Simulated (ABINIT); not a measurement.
**Pt (Fm-3m): phonons and their coupling to the electrons**

The structure is cubic, space group Fm-3m (No. 225). The conventional cell has a = 3.893 Å, b = 3.893 Å, c = 3.893 Å, α = 90.00°, β = 90.00°, γ = 90.00°. Nearest to Pt lie 12 Pt at 2.75 Å.

- method: DFT LDA, scalar-relativistic, plane waves, PseudoDojo norm-conserving pseudopotentials
- program: ABINIT 10.8.3
- settings of one run: cutoff 38 Ha, 12×12×12 k-mesh, nonlocal form Legendre, Gaussian occupations, smearing width 0.01 Ha, tolvrs 1.00e-10, 4×4×4 q-mesh
- notes: The program’s warnings: ASR/=0 not allowed with q/=0 => ASR reset to 0 locally 
. The base run prints -0.80 GPa, mostly the error of a finite basis; the relaxation, with a smoothed and higher cutoff, had brought the cell to rest. These are harmonic frequencies at zero temperature: anharmonic shifts and linewidths and thermal expansion are left out. Spin-orbit coupling is left out, which can matter for the heavy elements here. In a metal the frequencies hang on the k mesh and the smearing, most of all near Kohn anomalies.
- space group after relaxation: Fm-3m
- volume per atom: 14.8 Å³
- q mesh: 4×4×4
- lowest mode on the q mesh (acoustic ones at the zone centre apart): 56.4 cm⁻¹
- zero-point energy per atom: 23.2 meV
- heat capacity at 300 K: 24.1 J/(mol atoms K)
- vibrational entropy at 300 K: 39.9 J/(mol atoms K)
- electron-phonon coupling constant: 0.491
- logarithmic mean frequency weighted by the coupling: 155.3 K
- density of states at the Fermi level: 2.07 states/eV/cell
- imaginary modes on the q mesh: none

These meshes don't fix the electron-phonon coupling of Pt (Fm-3m): λ on the q mesh runs from 0.27 to 0.49 with the way of summing, weak coupling throughout. Pt (Fm-3m) is dynamically stable on the 4×4×4 mesh; its spectrum reaches 202 cm⁻¹.

Measured cost of this study's runs, whether or not they are used above (ABINIT, LDA, Pt, 1 atom), on shared hosts:

| run | k-mesh | cutoff | q-mesh | hardware | runs | wall time |
| --- | --- | --- | --- | --- | --- | --- |
| single point | 8×8×8 | 38 Ha | – | 8 MPI ranks of Arm Neoverse V2 | 1 | 2.9 s |
| relax cell and atoms | 12×12×12 | 47 Ha | – | 8 MPI ranks of Arm Neoverse V2 | 1 | 26 s |
| single point | 12×12×12 | 38 Ha | – | 8 MPI ranks of Arm Neoverse V2 | 1 | 6.1 s |
| zone-centre linear response | 12×12×12 | 38 Ha | – | 8 MPI ranks of Arm Neoverse V2 | 1 | 19 s |
| phonons by linear response | 12×12×12 | 38 Ha | 4×4×4 | 8 MPI ranks of Arm Neoverse V2 | 1 | 22 min |
| phonon dispersion | 12×12×12 | 38 Ha | 4×4×4 | 1 thread of Arm Neoverse V2 | 1 | 0.53 s |
| phonon density of states | 12×12×12 | 38 Ha | 4×4×4 | 1 thread of Arm Neoverse V2 | 1 | 0.66 s |
| non-self-consistent bands | 24×24×24 | 38 Ha | – | 8 MPI ranks of Arm Neoverse V2 | 1 | 19 s |
| electron-phonon coupling | 24×24×24 | 38 Ha | 4×4×4 | 8 MPI ranks of Arm Neoverse V2 | 3 | 73 s to 2 min each |

Each time is that of one step. Some steps read the files of earlier runs, which need not all be listed here.

[Hosts, paths, dates, database ids (printed as entryN), source tags and the programs' standing remarks are cut or masked in the printed files.]
